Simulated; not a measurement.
# LaRhO3 (Pnma): the gap up the ladder of methods, part 2 of 2

What gap does each level of theory give for LaRhO3 (Pnma), and in what time?

Density functionals, hybrids and G0W0, plane waves, PAW. Known limits of the many-body steps: finite bands, screening cutoff and k mesh; no spin-orbit coupling in G0W0; no spin polarisation.

So far. Step 5 (PBE0 on the 4×2×4 mesh): Over mesh and listed points the gap is 2.898 eV, direct, at k = Γ. PBE0 against HSE06: 2.898 − 2.133 = +0.765 eV, with the same mesh, files and cutoff, and both edges at the same k points. Step 6 (G0W0@LDA, 2×2×2 mesh, 935 empty bands, screening to 140 …): Over all 8 irreducible mesh points the G0W0 gap is 1.117 eV, direct, at k = Γ. The LDA gap of this run on the mesh is 0.540 eV.

In doubt: masses and optical values from hybrid runs of this build are listed as unsure (steps 7, 8), which bears on the screening that GW takes from such a start.

### Step 7. G0W0@HSE06, 2×2×2 mesh, 434 empty bands, screening to 84 eV

This step: G0W0 on HSE06, plane waves, PAW.

File input.yaml:

```yaml
crystal:
  lattice:
    - [5.7005, 0.0, 0.0]
    - [0.0, 7.8968, 0.0]
    - [0.0, 0.0, 5.5242]
  atoms:
    - { symbol: La, position: [0.44296, 0.25, 0.51397] }
    - { symbol: La, position: [0.05704, 0.75, 0.01397] }
    - { symbol: La, position: [0.94296, 0.25, 0.98603] }
    - { symbol: La, position: [0.55704, 0.75, 0.48603] }
    - { symbol: Rh, position: [0.0, 0.0, 0.5] }
    - { symbol: Rh, position: [0.5, 0.0, 0.0] }
    - { symbol: Rh, position: [0.5, 0.5, 0.0] }
    - { symbol: Rh, position: [0.0, 0.5, 0.5] }
    - { symbol: O, position: [0.2022, 0.0475, 0.803] }
    - { symbol: O, position: [0.2978, 0.9525, 0.303] }
    - { symbol: O, position: [0.7022, 0.4525, 0.697] }
    - { symbol: O, position: [0.7978, 0.5475, 0.197] }
    - { symbol: O, position: [0.7978, 0.9525, 0.197] }
    - { symbol: O, position: [0.7022, 0.0475, 0.697] }
    - { symbol: O, position: [0.2978, 0.5475, 0.303] }
    - { symbol: O, position: [0.2022, 0.4525, 0.803] }
    - { symbol: O, position: [0.0204, 0.25, 0.4082] }
    - { symbol: O, position: [0.4796, 0.75, 0.9082] }
    - { symbol: O, position: [0.5204, 0.25, 0.0918] }
    - { symbol: O, position: [0.9796, 0.75, 0.5918] }
kpoints:
  mp_grid: { grid: [2, 2, 2] }
hamiltonian:
  xc: hse06
scf:
  occupations: { method: fixed }
gw:
  n_empty_bands: 434
  ecut_chi: 84
  qp_bands: [v4, c4]
  qp_kpoints: band_edges
  screening: { model: contour_deformation }
```

Run with:

```bash
dft run input.yaml --threads 24 --pin off --max-ram 82944MiB --backend cuda --events-out ev --progress --plain --runs-dir out --devices 1 --max-vram 78GiB
```

Numbers of over 12 decimals in the logs are rounded to 6 here.

The program printed:

```text
exact exchange: scf.exx.singularity resolves to wigner_seitz, which cuts the screened interaction at the faces of the exchange supercell's Wigner-Seitz cell, so that each pair interacts once, at the shortest of its separations (the periodic images that this leaves out come, for a point-like exchange hole, to about 0.001 eV on a filled level). The cut falls within the interaction's reach, and what an exchange supercel [...]
GPUs: using 1 of 1 available (devices: 1).
[...]
Crystal: 20 atoms, lattice volume = 248.676 Å³
[...]
1    93     15.4138   -20.3546    -4.2056   -25.5320  0.7754    16.4004    16.3855  root
     1    94     15.4138   -20.3546    -4.2056   -25.5320  0.7754    16.4004    16.3855  root
     1    95     16.6685   -19.5524    -4.6429   -25.1163  0.7475    17.6052    17.5894  root
[...]
7    93     15.4566   -20.0909    -4.3257   -25.3903  0.7743    16.4456    16.4301  root
     7    94     15.4566   -20.0909    -4.3257   -25.3903  0.7743    16.4456    16.4301  root
     7    95     15.4566   -20.0909    -4.3257   -25.3903  0.7743    16.4456    16.4301  root
     7    96     15.4566   -20.0909    -4.3257   -25.3903  0.7743    16.4456    16.4301  root
```

Elapsed: 30 s, on 1 × NVIDIA GB200 (shared by 2 runs) with 24 threads of Arm Neoverse V2, shared host; peak memory 2.8 GiB; 98 s of CPU time.

Numbers from this step:

```
bands summed                                    : 526
RPA ε∞ on this mesh (eigenvalues)               : 5.163, 5.176, 5.250
plane waves in the screening matrix             : 431
G0W0 gap over the corrected points              : 2.351 eV
k of the valence top                            : 0, 0, 0
k of the conduction bottom                      : 0, 0, 0
starting gap on the mesh                        : 2.126 eV
Z at the valence top                            : 0.7685
Z at the conduction bottom                      : 0.7775
least direct G0W0 gap over the corrected points : 2.351 eV
```

Over all 8 irreducible mesh points the G0W0 gap is 2.351 eV, direct, at k = Γ. The HSE06 gap of this run on the mesh is 2.126 eV. The two states that bound the G0W0 gap lie that far apart at the start, so the correction of the gap is 2.351 − 2.126 = +0.225 eV. G0W0@HSE06 against G0W0@LDA with 526 bands (a further run, in the table below): 2.351 − 1.097 = +1.254 eV, with the same mesh, files and cutoffs, and both edges at the same k points.

### Step 8. G0W0@PBE0, 2×2×2 mesh, 434 empty bands, screening to 84 eV

This step: G0W0 on PBE0, plane waves, PAW.

input.yaml: that of step 7 with these lines changed.

```diff
@@ -29,3 +29,3 @@
 hamiltonian:
-  xc: hse06
+  xc: pbe0
 scf:
```

The program printed:

```text
GPUs: using 1 of 1 available (devices: 1).
[...]
Crystal: 20 atoms, lattice volume = 248.676 Å³
Basis set: ecut = 420 eV, 4875 PW (Γ)
Bands: 112, of which v1, the nominal top of the filled ones, is band 92 counted from 1 (91 counted from 0)
Symmetry: 8 space group operations
[...]
k-points: 8
[...]
1    93     15.7878   -20.2989    -4.1034   -25.1325  0.7919    16.5238    16.5180  root
     1    94     15.7878   -20.2989    -4.1034   -25.1325  0.7919    16.5238    16.5180  root
     1    95     17.0581   -19.5081    -4.4825   -24.7010  0.7760    17.7789    17.7684  root
[...]
7    93     15.8342   -20.0421    -4.2151   -24.9907  0.7909    16.5737    16.5677  root
     7    94     15.8342   -20.0421    -4.2151   -24.9907  0.7909    16.5737    16.5677  root
     7    95     15.8342   -20.0421    -4.2151   -24.9907  0.7909    16.5737    16.5677  root
     7    96     15.8342   -20.0421    -4.2151   -24.9907  0.7909    16.5737    16.5677  root
```

Run time: 32 s. Hardware: 1 × NVIDIA GB200 (shared by 2 runs) with 24 threads; peak memory 2.9 GiB; 1.8 min of CPU time.

Numbers from this step:

```yaml
bands_summed: 526
rpa_eps_infinity_on_this_mesh_eigenvalues: 4.770, 4.789, 4.847
plane_waves_in_the_screening_matrix: 431
g0w0_gap_over_the_corrected_points: 2.612 eV
k_of_the_valence_top: 0, 0, 0
k_of_the_conduction_bottom: 0, 0, 0
starting_gap_on_the_mesh: 2.894 eV
z_at_the_valence_top: 0.7842
z_at_the_conduction_bottom: 0.7936
least_direct_g0w0_gap_over_the_corrected_points: 2.612 eV
```

Over all 8 irreducible mesh points the G0W0 gap is 2.612 eV, direct, at k = Γ. The PBE0 gap of this run on the mesh is 2.894 eV. The two states that bound the G0W0 gap lie that far apart at the start, so the correction of the gap is 2.612 − 2.894 = −0.282 eV. G0W0@PBE0 against G0W0@HSE06 with 526 bands: 2.612 − 2.351 = +0.261 eV, with the same mesh, files and cutoffs, and both edges at the same k points. The program's warnings for this run: coarse exchange mesh.

### Step 9. All levels together

Each gap is the least one over the points named; times are wall times on shared hosts, not benchmarks. A G0W0 time includes the run's own self-consistent start. Runs with listed points see these and the mesh alone, so an edge that moves elsewhere is missed. Rows marked * are further runs, not shown as steps, whose inputs differ from the G0W0 step on the same start in the columns given; solver thresholds can differ too.

```tsv
level	mesh	files, cutoff	bands summed, screening	points	gap (eV)	valence top	conduction bottom	least direct gap (eV)	time
LDA	4×4×4	soft_2 PAW, 420 eV	-	mesh and path	0.524	Γ	(0.000, 0.300, 0.000)	0.533	2.6 s
LDA+SOC	4×4×4	soft_2 PAW, 420 eV	-	mesh and listed points	0.523	Γ	(0.000, 0.250, 0.000)	0.526	5.5 s
HSE06	4×2×4	soft_2 PAW, 420 eV	-	mesh and listed points	2.133	Γ	Γ	2.133	26 s
PBE0	4×2×4	soft_2 PAW, 420 eV	-	mesh and listed points	2.898	Γ	Γ	2.898	31 s
G0W0@LDA*	2×2×2	soft_2 PAW, 420 eV	245, 42 eV	all 8 irreducible mesh points	1.154	Γ	Γ	1.154	4.4 s
G0W0@LDA*	2×2×2	soft_2 PAW, 420 eV	526, 84 eV	all 8 irreducible mesh points	1.097	Γ	Γ	1.097	7.1 s
G0W0@LDA	2×2×2	soft_2 PAW, 420 eV	1027, 140 eV	all 8 irreducible mesh points	1.117	Γ	Γ	1.117	15 s
G0W0@HSE06	2×2×2	soft_2 PAW, 420 eV	526, 84 eV	all 8 irreducible mesh points	2.351	Γ	Γ	2.351	30 s
G0W0@PBE0	2×2×2	soft_2 PAW, 420 eV	526, 84 eV	all 8 irreducible mesh points	2.612	Γ	Γ	2.612	32 s
```

### Step 10. Summary of results

| Quantity | Value |
| --- | --- |
| LDA, over mesh and path | 0.524 eV |
| LDA+SOC, over mesh and listed points | 0.523 eV |
| HSE06, over mesh and listed points | 2.133 eV |
| PBE0, over mesh and listed points | 2.898 eV |
| G0W0@LDA (1027 bands, 2×2×2), over all 8 irreducible mesh points | 1.117 eV |
| G0W0@HSE06, over all 8 irreducible mesh points | 2.351 eV |
| G0W0@PBE0, over all 8 irreducible mesh points | 2.612 eV |
| known limits | finite bands, screening cutoff and k mesh; no spin-orbit coupling in G0W0; no spin polarisation |

**Reading.** The rows run from 0.523 eV (LDA+SOC) to 2.898 eV (PBE0). They differ in mesh, bands and screening cutoff of G0W0 and the points over which the gap was sought as well as in level, so only pairs that share these are like for like. PBE0 against HSE06: 2.898 − 2.133 = +0.765 eV, with the same mesh, files and cutoff, and both edges at the same k points. G0W0@HSE06 against G0W0@LDA with 526 bands: 2.351 − 1.097 = +1.254 eV, with the same mesh, files and cutoffs, and both edges at the same k points. G0W0@PBE0 against G0W0@HSE06 with 526 bands: 2.612 − 2.351 = +0.261 eV, with the same mesh, files and cutoffs, and both edges at the same k points. G0W0@LDA (1027 bands, 2×2×2) moves the gap of its own start on the mesh by 1.117 − 0.540 = +0.577 eV, between the same two levels. Over mesh and path, LDA puts the conduction bottom at k = (0.000, 0.300, 0.000), where no G0W0 correction was computed. The G0W0 gap over the whole zone is therefore not known from this run; at its settings it can only be equal to or under the 1.117 eV found, and no correction is carried over from another point. For the start itself the gap is 0.524 eV over mesh and path and 0.540 eV on the mesh of the G0W0 run, in runs that differ in mesh (4×4×4 and 2×2×2). G0W0@HSE06 moves the gap of its own start on the mesh by 2.351 − 2.126 = +0.225 eV, between the same two levels. Both edges that HSE06 shows over mesh and listed points lie at k points where levels were corrected. Levels at other points were not corrected, so a lower G0W0 gap elsewhere in the zone is not ruled out. G0W0@PBE0 moves the gap of its own start on the mesh by 2.612 − 2.894 = −0.282 eV, between the same two levels. Both edges that PBE0 shows over mesh and listed points lie at k points where levels were corrected. Levels at other points were not corrected, so a lower G0W0 gap elsewhere in the zone is not ruled out. What spin-orbit coupling does to the G0W0 levels was not computed, so no sum with the G0W0 gap is formed. For G0W0@LDA: from 245 bands and 42 eV to 1027 bands and 140 eV the gap moves by 1.117 − 1.154 = −0.037 eV (rung by rung 1.154, 1.097, 1.117 eV); bands and screening cutoff rise together, so their parts are not told apart. The gap turns back along the series (1.154, 1.097, 1.117 eV), so no line is drawn and the limit is not known. The other G0W0 rows are shown at one basis each (526 bands), so their distance from the limit is not known here. For G0W0@PBE0: the program's warnings for this run: coarse exchange mesh. The G0W0 runs are scalar-relativistic. The runs have no spin polarisation, and the cell holds Rh; whether a magnetic state lies lower is not shown here. Where d states form a band edge, one-shot GW is known to depend on its start; the orbital character of the edges was not analysed here. The cell holds La; where the f levels lie against the gap was not analysed here. No pair of G0W0 runs that differ in the mesh alone is shown (2×2×2 is a supercell whose nearest images lie 11 Å apart), so the error from the mesh is not known here. G0W0@LDA runs of this series with other atomic data on the same mesh, not shown as steps, give 1.095 eV (hard PAW, 930 eV, 526 bands, screening to 84 eV; the table's row with the same empty bands and screening cutoff has 1.097 eV); where bands and cutoffs differ too, the part of the files is not isolated.

[Paths, hosts, dates, memory and timing lines, banners, echoed tables and standing remarks are left out of the program output.]

[Logs are printed without paths, hosts, clocks, repeated set-up lines and the standing remarks that a program may print on its own settings, such as how far it seeks lower states.]

[Runs of the session that timed out or met a known fault of the program may be left out.]

[Cells called generated may have been cut or substituted from an entry of the Crystallography Open Database or the Materials Project.]

[Hosts, paths, dates, database ids (printed as entryN), source tags and the programs' standing remarks are cut or masked in the printed files.]

[Where an RPA ε∞ is given, it is that of the G0W0 mesh and is not shown converged in it. Names of k-points follow the symmetry that the program found, which can be lower than the space group named. Band edges on a path are those of the sampled points; other points can move an edge, and change direct to indirect where valleys lie close.]

[Hybrid gaps are those of their k-mesh and are not shown converged in it.]
